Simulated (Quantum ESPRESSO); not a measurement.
**KFeF3: magnetism against volume**

Aim: follow moments and order energies of KFeF3 with volume.

Calculated with Quantum ESPRESSO 7.5; PBE with U = 4.5 eV on Fe d (ortho-atomic projectors); plane waves with GBRV 1.5 PBE potentials, no spin-orbit coupling.

## Step 1: Starting point

It takes space group Pm-3m (No. 221, cubic). The conventional cell has a = 4.120 Å, b = 4.120 Å, c = 4.120 Å, α = 90.00°, β = 90.00°, γ = 90.00°. K has 12 F at 2.91 Å nearest. Nearest to Fe lie 6 F at 2.06 Å. Nearest to F lie 2 Fe at 2.06 Å and 4 K at 2.91 Å. Farther neighbours and most contacts between anions are not listed.

The cell comes from the Crystallography Open Database.

## Step 2: Volume 0.92, ferro +

All lengths scale alike; the factor is that of the volume. Atoms keep their fractional places. Seeded atoms are those given a starting moment.

The input, pw.in:

```
&CONTROL
  calculation = 'scf'
  prefix = 'pwscf'
  outdir = './tmp'
  pseudo_dir = './pseudo'
  disk_io = 'nowf'
  tprnfor = .true.
  tstress = .true.
/
&SYSTEM
  ibrav = 0
  celldm(1) = 8
  nat = 5
  ntyp = 3
  ecutwfc = 40
  ecutrho = 280
  nbnd = 34
  occupations = 'smearing'
  smearing = 'fd'
  degauss = 0.00367493
  nspin = 2
  starting_magnetization(1) = 0
  starting_magnetization(2) = 0.25
  starting_magnetization(3) = 0
/
&ELECTRONS
  conv_thr = 1d-08
  electron_maxstep = 150
  mixing_beta = 0.3
/
ATOMIC_SPECIES
K      39.0983 k_pbe_v1.4.uspp.F.UPF
Fe     55.8450 fe_pbe_v1.5.uspp.F.UPF
F      18.9984 f_pbe_v1.4.uspp.F.UPF
CELL_PARAMETERS alat
   0.9464862062518    0.0000000000000    0.0000000000000
   0.0000000000000    0.9464862062518    0.0000000000000
   0.0000000000000    0.0000000000000    0.9464862062518
ATOMIC_POSITIONS crystal
K       0.5000000000    0.5000000000    0.5000000000
Fe      0.0000000000    0.0000000000    0.0000000000
F       0.5000000000    0.0000000000    0.0000000000
F       0.0000000000    0.5000000000    0.0000000000
F       0.0000000000    0.0000000000    0.5000000000
K_POINTS automatic
6 6 6 0 0 0
HUBBARD {ortho-atomic}
U Fe-3d 4.5000
```

Launch:

```bash
> OMP_NUM_THREADS=1 mpirun -n 2 pw.x -nk 2 -in pw.in > pw.out
```

The program printed:

```text
Program PWSCF v.7.5 starts

     Message from routine setup:
     using ibrav=0 with symmetry is DISCOURAGED, use correct ibrav instead

     K-points division:     npool     =       2
     Subspace diagonalization in iterative solution of the eigenvalue problem:

     bravais-lattice index     =            0
     lattice parameter (alat)  =       8.0000  a.u.
     unit-cell volume          =     434.1230 (a.u.)^3
     number of atoms/cell      =            5
     number of atomic types    =            3
     number of electrons       =        46.00
     number of Kohn-Sham states=           34
     kinetic-energy cutoff     =      40.0000  Ry
     charge density cutoff     =     280.0000  Ry
     scf convergence threshold =      1.0E-08
     mixing beta               =       0.3000
     number of iterations used =            8  plain     mixing
     Exchange-correlation=  SLA  PW   PBX  PBC
                           (   1   4   3   4   0   0   0)
     Hubbard projectors: ortho-atomic
     Hubbard parameters of DFT+U (Dudarev formulation) in eV:
     U(Fe-3d) =  4.5000

     Internal variables: lda_plus_u =T, lda_plus_u_kind = 0

     Internal variables: orbital_resolved =F, hub_pot_fix =F, apply_U = F

     celldm(1)=   8.000000  celldm(2)=   0.000000  celldm(3)=   0.000000
     celldm(4)=   0.000000  celldm(5)=   0.000000  celldm(6)=   0.000000

     crystal axes: (cart. coord. in units of alat)
               a(1) = (   0.946486   0.000000   0.000000 )
               a(2) = (   0.000000   0.946486   0.000000 )
               a(3) = (   0.000000   0.000000   0.946486 )

     reciprocal axes: (cart. coord. in units 2 pi/alat)
               b(1) = (  1.056539  0.000000  0.000000 )
               b(2) = (  0.000000  1.056539  0.000000 )
               b(3) = (  0.000000  0.000000  1.056539 )

     PseudoPot. # 1 for K  read from file:
     k_pbe_v1.4.uspp.F.UPF
     Pseudo is Ultrasoft + core correction, Zval =  9.0

     PseudoPot. # 2 for Fe read from file:
     fe_pbe_v1.5.uspp.F.UPF
     Pseudo is Ultrasoft + core correction, Zval = 16.0

     PseudoPot. # 3 for F  read from file:
     f_pbe_v1.4.uspp.F.UPF
     Pseudo is Ultrasoft, Zval =  7.0

     atomic species   valence    mass     pseudopotential
     K                 9.00    39.09830     K ( 1.00)
     Fe               16.00    55.84500     Fe( 1.00)
     F                 7.00    18.99840     F ( 1.00)

     Starting magnetic structure
     atomic species   magnetization
     K               0.000
     Fe              0.250
     F               0.000

     48 Sym. Ops., with inversion, found

   Cartesian axes

     site n.     atom                  positions (alat units)
         1        K      tau(   1) = (   0.4732431   0.4732431   0.4732431  )
         2        Fe     tau(   2) = (   0.0000000   0.0000000   0.0000000  )
         3        F      tau(   3) = (   0.4732431   0.0000000   0.0000000  )
         4        F      tau(   4) = (   0.0000000   0.4732431   0.0000000  )
         5        F      tau(   5) = (   0.0000000   0.0000000   0.4732431  )

     number of k points=    20  Fermi-Dirac smearing, width (Ry)=  0.0037
                       cart. coord. in units 2pi/alat
        k(    1) = (   0.0000000   0.0000000   0.0000000), wk =   0.0046296
        k(    2) = (   0.0000000   0.0000000   0.1760899), wk =   0.0277778
        k(    3) = (   0.0000000   0.0000000   0.3521798), wk =   0.0277778
        k(    4) = (   0.0000000   0.0000000  -0.5282697), wk =   0.0138889
        k(    5) = (   0.0000000   0.1760899   0.1760899), wk =   0.0555556
        [... 15 further k-points ...]

     Dense  grid:    34457 G-vectors     FFT dimensions: (  45,  45,  45)

     Smooth grid:    14795 G-vectors     FFT dimensions: (  32,  32,  32)

     Check: negative core charge=   -0.000022
     Generating pointlists ...
     new r_m :   0.2761 (alat units)  2.2086 (a.u.) for type    1
     new r_m :   0.1952 (alat units)  1.5617 (a.u.) for type    2
     new r_m :   0.1952 (alat units)  1.5617 (a.u.) for type    3

     Initial potential from superposition of free atoms

     starting charge      44.4966, renormalised to      46.0000

     STARTING HUBBARD OCCUPATIONS:

     =================== HUBBARD OCCUPATIONS ===================
     ------------------------ ATOM    2 ------------------------
     Tr[ns(  2)] (up, down, total) =   5.00000  0.00000  5.00000
     Atomic magnetic moment for atom   2 =   5.00000
     [... lines left out ...]
     Number of occupied Hubbard levels =    5.0000

     Atomic wfc used for Hubbard projectors are orthogonalized

     Starting wfcs are   33 randomized atomic wfcs +    1 random wfcs

     Self-consistent Calculation

     iteration #  1     ecut=    40.00 Ry     beta= 0.30
     Davidson diagonalization with overlap
     ethr =  1.00E-02,  avg # of iterations =  6.6

     =================== HUBBARD OCCUPATIONS ===================
     ------------------------ ATOM    2 ------------------------
     Tr[ns(  2)] (up, down, total) =   4.96062  1.10839  6.06902
     Atomic magnetic moment for atom   2 =   3.85223
     [... lines left out ...]
     Number of occupied Hubbard levels =    6.0690

     Threshold (ethr) on eigenvalues was too large:
     Diagonalizing with lowered threshold

     Davidson diagonalization with overlap
     ethr =  3.14E-04,  avg # of iterations =  2.8

     total energy              =    -453.38359591 Ry
     estimated scf accuracy    <       0.14889692 Ry

     total magnetization       =     4.07 Bohr mag/cell
     absolute magnetization    =     4.07 Bohr mag/cell

     iteration #  2     ecut=    40.00 Ry     beta= 0.30
     Davidson diagonalization with overlap
     ethr =  3.24E-04,  avg # of iterations =  2.2

     total energy              =    -453.39401407 Ry
     estimated scf accuracy    <       0.04341549 Ry

     total magnetization       =     4.00 Bohr mag/cell
     absolute magnetization    =     4.01 Bohr mag/cell

     [... further iterations left out ...]

     iteration # 10     ecut=    40.00 Ry     beta= 0.30
     Davidson diagonalization with overlap
     ethr =  3.22E-10,  avg # of iterations =  2.1

     total energy              =    -453.39887644 Ry
     estimated scf accuracy    <       0.00000002 Ry

     total magnetization       =     4.00 Bohr mag/cell
     absolute magnetization    =     4.03 Bohr mag/cell

     iteration # 11     ecut=    40.00 Ry     beta= 0.30
     Davidson diagonalization with overlap
     ethr =  3.45E-11,  avg # of iterations =  2.3

     Magnetic moment per site  (integrated on atomic sphere of radius R)
     atom   1 (R=0.276)  charge=  7.6309  magn= -0.0028
     atom   2 (R=0.195)  charge= 13.2379  magn=  3.4539
     atom   3 (R=0.195)  charge=  6.5528  magn=  0.0768
     atom   4 (R=0.195)  charge=  6.5528  magn=  0.0768
     atom   5 (R=0.195)  charge=  6.5528  magn=  0.0768

     End of self-consistent calculation

     =================== HUBBARD OCCUPATIONS ===================
     ------------------------ ATOM    2 ------------------------
     Tr[ns(  2)] (up, down, total) =   4.96703  1.19384  6.16087
     Atomic magnetic moment for atom   2 =   3.77319
     [... lines left out ...]
     Number of occupied Hubbard levels =    6.1609

     [... lines left out ...]
     the Fermi energy is     9.9742 ev

!    total energy              =    -453.39887658 Ry
     estimated scf accuracy    <          3.5E-09 Ry
     smearing contrib. (-TS)   =      -0.00222094 Ry
     internal energy E=F+TS    =    -453.39665564 Ry

     The total energy is F=E-TS. E is the sum of the following terms:
     one-electron contribution =    -275.27700301 Ry
     hartree contribution      =     160.63729730 Ry
     xc contribution           =     -66.82125551 Ry
     ewald contribution        =    -272.07614120 Ry
     Hubbard energy            =       0.14044678 Ry

     total magnetization       =     4.00 Bohr mag/cell
     absolute magnetization    =     4.03 Bohr mag/cell

     convergence has been achieved in  11 iterations

     Forces acting on atoms (cartesian axes, Ry/au):

     atom    1 type  1   force =     0.00000000    0.00000000    0.00000000
     atom    2 type  2   force =     0.00000000    0.00000000    0.00000000
     atom    3 type  3   force =     0.00000000    0.00000000    0.00000000
     atom    4 type  3   force =     0.00000000    0.00000000    0.00000000
     atom    5 type  3   force =     0.00000000    0.00000000    0.00000000

     Total force =     0.000000     Total SCF correction =     0.000000

     Computing stress (Cartesian axis) and pressure

          total   stress  (Ry/bohr**3)                   (kbar)     P=      102.46
   0.00069654   0.00000000   0.00000000          102.46        0.00        0.00
   0.00000000   0.00069654   0.00000000            0.00      102.46        0.00
   0.00000000   0.00000000   0.00069654            0.00        0.00      102.46

=------------------------------------------------------------------------------=
   JOB DONE.
=------------------------------------------------------------------------------=
```

It took 25 s on 2 MPI ranks of AMD EPYC 7R43, shared host; peak memory 0.31 GiB.

Spin moment in the atom's sphere by atom:

```
atom  spin moment in the atom's sphere (μB)
  K1                                   0.00
 Fe2                                   3.45
  F3                                   0.08
  F4                                   0.08
  F5                                   0.08
```

This step gave:

```yaml
smearing_term_ts: 0.03022 eV
pressure: 10.25 GPa
magnetization: 4 μB
absolute_magnetization: 4.034 μB
final_state: ferromagnetic
```

## Step 3: Volume 0.92, antiferro q=(1/2,1/2,1/2) +-

The wavevector q is in fractions of the reciprocal vectors of the crystal's primitive cell, as the cells of these inputs are built from it; moments change sign between cells as cos(2π q·R).

The input, pw.in:

```
&CONTROL
  calculation = 'scf'
  prefix = 'pwscf'
  outdir = './tmp'
  pseudo_dir = './pseudo'
  disk_io = 'nowf'
  tprnfor = .true.
  tstress = .true.
/
&SYSTEM
  ibrav = 0
  celldm(1) = 8
  nat = 10
  ntyp = 4
  ecutwfc = 40
  ecutrho = 280
  nbnd = 60
  occupations = 'smearing'
  smearing = 'fd'
  degauss = 0.00367493
  nspin = 2
  starting_magnetization(1) = 0
  starting_magnetization(2) = 0.25
  starting_magnetization(3) = -0.25
  starting_magnetization(4) = 0
/
&ELECTRONS
  conv_thr = 2d-08
  electron_maxstep = 150
  mixing_beta = 0.3
/
ATOMIC_SPECIES
K      39.0983 k_pbe_v1.4.uspp.F.UPF
Fe1    55.8450 fe_pbe_v1.5.uspp.F.UPF
Fe2    55.8450 fe_pbe_v1.5.uspp.F.UPF
F      18.9984 f_pbe_v1.4.uspp.F.UPF
CELL_PARAMETERS alat
   1.8929724125013    0.0000000000000    0.0000000000000
   0.9464862062518    0.9464862062518    0.0000000000000
   0.9464862062518    0.0000000000000    0.9464862062518
ATOMIC_POSITIONS crystal
K       0.7500000000    0.5000000000    0.5000000000
K       0.2500000000    0.5000000000    0.5000000000
Fe1     0.0000000000    0.0000000000    0.0000000000
Fe2     0.5000000000    0.0000000000    0.0000000000
F       0.2500000000    0.0000000000    0.0000000000
F       0.7500000000    0.0000000000    0.0000000000
F       0.7500000000    0.5000000000    0.0000000000
F       0.2500000000    0.5000000000    0.0000000000
F       0.7500000000    0.0000000000    0.5000000000
F       0.2500000000    0.0000000000    0.5000000000
K_POINTS automatic
3 6 6 0 0 0
HUBBARD {ortho-atomic}
U Fe1-3d 4.5000
U Fe2-3d 4.5000
```

The program printed:

```text
     [... lines left out ...]
Program PWSCF v.7.5 starts
     [... lines left out ...]
     number of atoms/cell      =           10
     [... lines left out ...]
     number of electrons       =        92.00
     number of Kohn-Sham states=           60
     kinetic-energy cutoff     =      40.0000  Ry
     charge density cutoff     =     280.0000  Ry
     scf convergence threshold =      2.0E-08
     [... lines left out ...]
     48 Sym. Ops., with inversion, found
     [... lines left out ...]
     number of k points=    10  Fermi-Dirac smearing, width (Ry)=  0.0037
     [... lines left out ...]
     iteration # 16     ecut=    40.00 Ry     beta= 0.30
     [... lines left out ...]
     Magnetic moment per site  (integrated on atomic sphere of radius R)
     atom   1 (R=0.276)  charge=  7.6311  magn= -0.0000
     atom   2 (R=0.276)  charge=  7.6311  magn= -0.0000
     atom   3 (R=0.195)  charge= 13.2459  magn=  3.4139
     atom   4 (R=0.195)  charge= 13.2457  magn= -3.4140
     atom   5 (R=0.195)  charge=  6.5544  magn= -0.0000
     atom   6 (R=0.195)  charge=  6.5544  magn= -0.0000
     atom   7 (R=0.195)  charge=  6.5544  magn= -0.0000
     atom   8 (R=0.195)  charge=  6.5544  magn= -0.0000
     atom   9 (R=0.195)  charge=  6.5544  magn= -0.0000
     atom  10 (R=0.195)  charge=  6.5544  magn= -0.0000
     [... lines left out ...]
     Tr[ns(  3)] (up, down, total) =   4.96022  1.20390  6.16412
     [... lines left out ...]
     Tr[ns(  4)] (up, down, total) =   1.20375  4.96022  6.16397
     [... lines left out ...]
     the Fermi energy is    10.0952 ev
!    total energy              =    -906.77904615 Ry
     estimated scf accuracy    <          8.3E-09 Ry
     smearing contrib. (-TS)   =      -0.01372030 Ry
     [... lines left out ...]
     total magnetization       =    -0.00 Bohr mag/cell
     absolute magnetization    =     7.65 Bohr mag/cell
     convergence has been achieved in  16 iterations
     [... lines left out ...]
     Total force =     0.000047     Total SCF correction =     0.000290
     [... lines left out ...]
          total   stress  (Ry/bohr**3)                   (kbar)     P=      110.04
     [... lines left out ...]
```

It took 93 s on 2 MPI ranks; peak memory 0.57 GiB; 3.1 min of CPU time.

Spin moment in the atom's sphere by atom:

```
atom  spin moment in the atom's sphere (μB)
  K1                                   0.00
  K2                                   0.00
 Fe3                                   3.41
 Fe4                                  -3.41
  F5                                   0.00
  F6                                   0.00
  F7                                   0.00
  F8                                   0.00
  F9                                   0.00
 F10                                   0.00
```

Numbers from this step:

```yaml
smearing_term_ts: 0.1867 eV
pressure: 11.00 GPa
magnetization: 0 μB
absolute_magnetization: 7.652 μB
final_state: antiferromagnetic
```

## Step 4: Volume 0.92, no spin polarisation

The input, pw.in:

```
&CONTROL
  calculation = 'scf'
  prefix = 'pwscf'
  outdir = './tmp'
  pseudo_dir = './pseudo'
  disk_io = 'nowf'
  tprnfor = .true.
  tstress = .true.
/
&SYSTEM
  ibrav = 0
  celldm(1) = 8
  nat = 5
  ntyp = 3
  ecutwfc = 40
  ecutrho = 280
  nbnd = 32
  occupations = 'smearing'
  smearing = 'fd'
  degauss = 0.00367493
/
&ELECTRONS
  conv_thr = 1d-08
  electron_maxstep = 150
  mixing_beta = 0.3
/
ATOMIC_SPECIES
K      39.0983 k_pbe_v1.4.uspp.F.UPF
Fe     55.8450 fe_pbe_v1.5.uspp.F.UPF
F      18.9984 f_pbe_v1.4.uspp.F.UPF
CELL_PARAMETERS alat
   0.9464862062518    0.0000000000000    0.0000000000000
   0.0000000000000    0.9464862062518    0.0000000000000
   0.0000000000000    0.0000000000000    0.9464862062518
ATOMIC_POSITIONS crystal
K       0.5000000000    0.5000000000    0.5000000000
Fe      0.0000000000    0.0000000000    0.0000000000
F       0.5000000000    0.0000000000    0.0000000000
F       0.0000000000    0.5000000000    0.0000000000
F       0.0000000000    0.0000000000    0.5000000000
K_POINTS automatic
6 6 6 0 0 0
HUBBARD {ortho-atomic}
U Fe-3d 4.5000
```

The program printed:

```text
     [... lines left out ...]
Program PWSCF v.7.5 starts
     [... lines left out ...]
     number of atoms/cell      =            5
     [... lines left out ...]
     number of electrons       =        46.00
     number of Kohn-Sham states=           32
     kinetic-energy cutoff     =      40.0000  Ry
     charge density cutoff     =     280.0000  Ry
     scf convergence threshold =      1.0E-08
     [... lines left out ...]
     48 Sym. Ops., with inversion, found
     [... lines left out ...]
     number of k points=    20  Fermi-Dirac smearing, width (Ry)=  0.0037
     [... lines left out ...]
     iteration # 11     ecut=    40.00 Ry     beta= 0.30
     [... lines left out ...]
     Tr[ns(  2)] =   6.30994
     [... lines left out ...]
     the Fermi energy is     7.3492 ev
!    total energy              =    -453.35794123 Ry
     estimated scf accuracy    <          4.8E-10 Ry
     smearing contrib. (-TS)   =      -0.00000000 Ry
     [... lines left out ...]
     convergence has been achieved in  11 iterations
     [... lines left out ...]
     Total force =     0.000000     Total SCF correction =     0.000000
     [... lines left out ...]
          total   stress  (Ry/bohr**3)                   (kbar)     P=        7.93
     [... lines left out ...]
```

The job ended after 14 s (2 MPI ranks; peak memory 0.25 GiB).

This step gave:

```
smearing term TS : 1.70e-11 eV
pressure         : 0.7926 GPa
final state      : non-magnetic (no spin polarisation)
```

## Step 5: Volume 1.08, ferro +

Changes to pw.in since step 4:

```diff
@@ -16,3 +16,3 @@
   ecutrho = 280
-  nbnd = 32
+  nbnd = 34
   occupations = 'smearing'
@@ -20,2 +20,6 @@
   degauss = 0.00367493
+  nspin = 2
+  starting_magnetization(1) = 0
+  starting_magnetization(2) = 0.25
+  starting_magnetization(3) = 0
 /
@@ -31,5 +35,5 @@
 CELL_PARAMETERS alat
-   0.9464862062518    0.0000000000000    0.0000000000000
-   0.0000000000000    0.9464862062518    0.0000000000000
-   0.0000000000000    0.0000000000000    0.9464862062518
+   0.9984498708517    0.0000000000000    0.0000000000000
+   0.0000000000000    0.9984498708517    0.0000000000000
+   0.0000000000000    0.0000000000000    0.9984498708517
 ATOMIC_POSITIONS crystal
```

The program printed:

```text
     [... lines left out ...]
Program PWSCF v.7.5 starts
     [... lines left out ...]
     number of atoms/cell      =            5
     [... lines left out ...]
     number of electrons       =        46.00
     number of Kohn-Sham states=           34
     kinetic-energy cutoff     =      40.0000  Ry
     charge density cutoff     =     280.0000  Ry
     scf convergence threshold =      1.0E-08
     [... lines left out ...]
     48 Sym. Ops., with inversion, found
     [... lines left out ...]
     number of k points=    20  Fermi-Dirac smearing, width (Ry)=  0.0037
     [... lines left out ...]
     iteration # 11     ecut=    40.00 Ry     beta= 0.30
     [... lines left out ...]
     Magnetic moment per site  (integrated on atomic sphere of radius R)
     atom   1 (R=0.291)  charge=  7.7282  magn= -0.0019
     atom   2 (R=0.206)  charge= 13.4114  magn=  3.5373
     atom   3 (R=0.206)  charge=  6.6994  magn=  0.0617
     atom   4 (R=0.206)  charge=  6.6994  magn=  0.0617
     atom   5 (R=0.206)  charge=  6.6994  magn=  0.0617
     [... lines left out ...]
     Tr[ns(  2)] (up, down, total) =   4.97230  1.15823  6.13053
     [... lines left out ...]
     the Fermi energy is     7.6494 ev
!    total energy              =    -453.41778567 Ry
     estimated scf accuracy    <          7.6E-09 Ry
     smearing contrib. (-TS)   =      -0.00301714 Ry
     [... lines left out ...]
     total magnetization       =     4.00 Bohr mag/cell
     absolute magnetization    =     4.03 Bohr mag/cell
     convergence has been achieved in  11 iterations
     [... lines left out ...]
     Total force =     0.000000     Total SCF correction =     0.000000
     [... lines left out ...]
          total   stress  (Ry/bohr**3)                   (kbar)     P=      -29.64
     [... lines left out ...]
```

Elapsed: 29 s, on 2 MPI ranks; peak memory 0.37 GiB; 58 s of CPU time.

Numbers from this step:

* smearing term TS: 0.04105 eV
* pressure: -2.964 GPa
* magnetization: 4 μB
* absolute magnetization: 4.028 μB
* final state: ferromagnetic
* largest moment: 3.537 μB

(Part 1 of 2 ends here.)

[Logs and program files are shortened in this print: banners, set-up blocks, solver, clock and traceback lines can be left out without a mark of their own.]

[Logs are printed without paths, hosts, clocks, repeated set-up lines and the standing remarks that a program may print on its own settings, such as how far it seeks lower states.]

[Hosts, paths, dates, database ids (printed as entryN), source tags and the programs' standing remarks are cut or masked in the printed files.]

[Where a cell is said to come from a database of computed structures, the database is the Materials Project.]
